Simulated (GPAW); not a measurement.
# Calculated records

### CuI (Cmcm): one start, several treatments of the self-energy

It takes space group Cmcm (No. 63, orthorhombic). The conventional cell has a = 7.466 Å, b = 7.422 Å, c = 4.307 Å, α = 90.00°, β = 90.00°, γ = 90.00°. Cu has 2 Cu at 2.46 Å and 3 I at 2.58 to 2.59 Å nearest. Nearest to I lie 3 Cu at 2.58 to 2.59 Å. Farther neighbours and most contacts between anions are not listed.

```xyz
4
Lattice="3.7332 -3.7111 0.0000 3.7332 3.7111 0.0000 0.0000 0.0000 4.3070" Properties=species:S:1:pos:R:3 pbc="T T T"
Cu    3.7332    0.5905    3.2302
Cu    3.7332   -0.5905    1.0767
I     3.7332   -2.0043    3.2302
I     3.7332    2.0043    1.0767
```

| Quantity | Value |
| --- | --- |
| method | DFT, LDA, plane waves, PAW (and 3 further levels or steps) |
| program | GPAW 26.7.0 |
| settings of one run | cutoff 600 eV, GPAW PAW setups 1.2.1 data release, 2×2×2 k-mesh, nbands 411 |
| cost | 6 runs, 4.4 min in all on 4 MPI ranks of Arm Neoverse V2, shared host (the runs of this entry) |
| notes | The cell and positions are those that the Materials Project relaxed with its own functionals (PBE, PBE+U or r2SCAN), kept fixed. This is not the form that CuI usually takes at ambient conditions. Limits: no spin polarisation; no spin-orbit coupling. Bands and cutoff are finite, so the gap is not at the basis limit. The miss can reach some tenths of an eV and take either sign; the mesh is an error of its own. The 2×2×2 mesh is coarse for this cell, which bears on the long-range parts of exchange and screening. Mesh or cutoff lie under what a gap needs, so these runs test behaviour and cost; their gaps are not to be quoted. |
| G0W0, Godby-Needs plasmon pole | 2.040 eV |
| one-shot HSE06 | 2.661 eV |
| G0W0, extrapolated in the cutoff | 1.748 eV |
| one-shot PBE0 | 3.461 eV |
| G0W0, full frequency, Hilbert transform | 2.030 eV |
| known limits | not at the basis limit; no spin polarisation; d shell near the gap, gap tends to lie low; no spin-orbit coupling; coarse k mesh |

One-shot HSE06: +0.621 eV against G0W0, Godby-Needs plasmon pole. G0W0, extrapolated in the cutoff: −0.293 eV against G0W0, Godby-Needs plasmon pole, at other bands or cutoff, so not like for like.

[Paths, hosts, dates, memory and timing lines, banners, echoed tables and standing remarks are left out of the program output.]

[Logs are printed without paths, hosts, clocks, repeated set-up lines and the standing remarks that a program may print on its own settings, such as how far it seeks lower states.]

[Runs of the session that timed out or met a known fault of the program may be left out.]

[Hosts, paths, dates, database ids (printed as entryN), source tags and the programs' standing remarks are cut or masked in the printed files.]
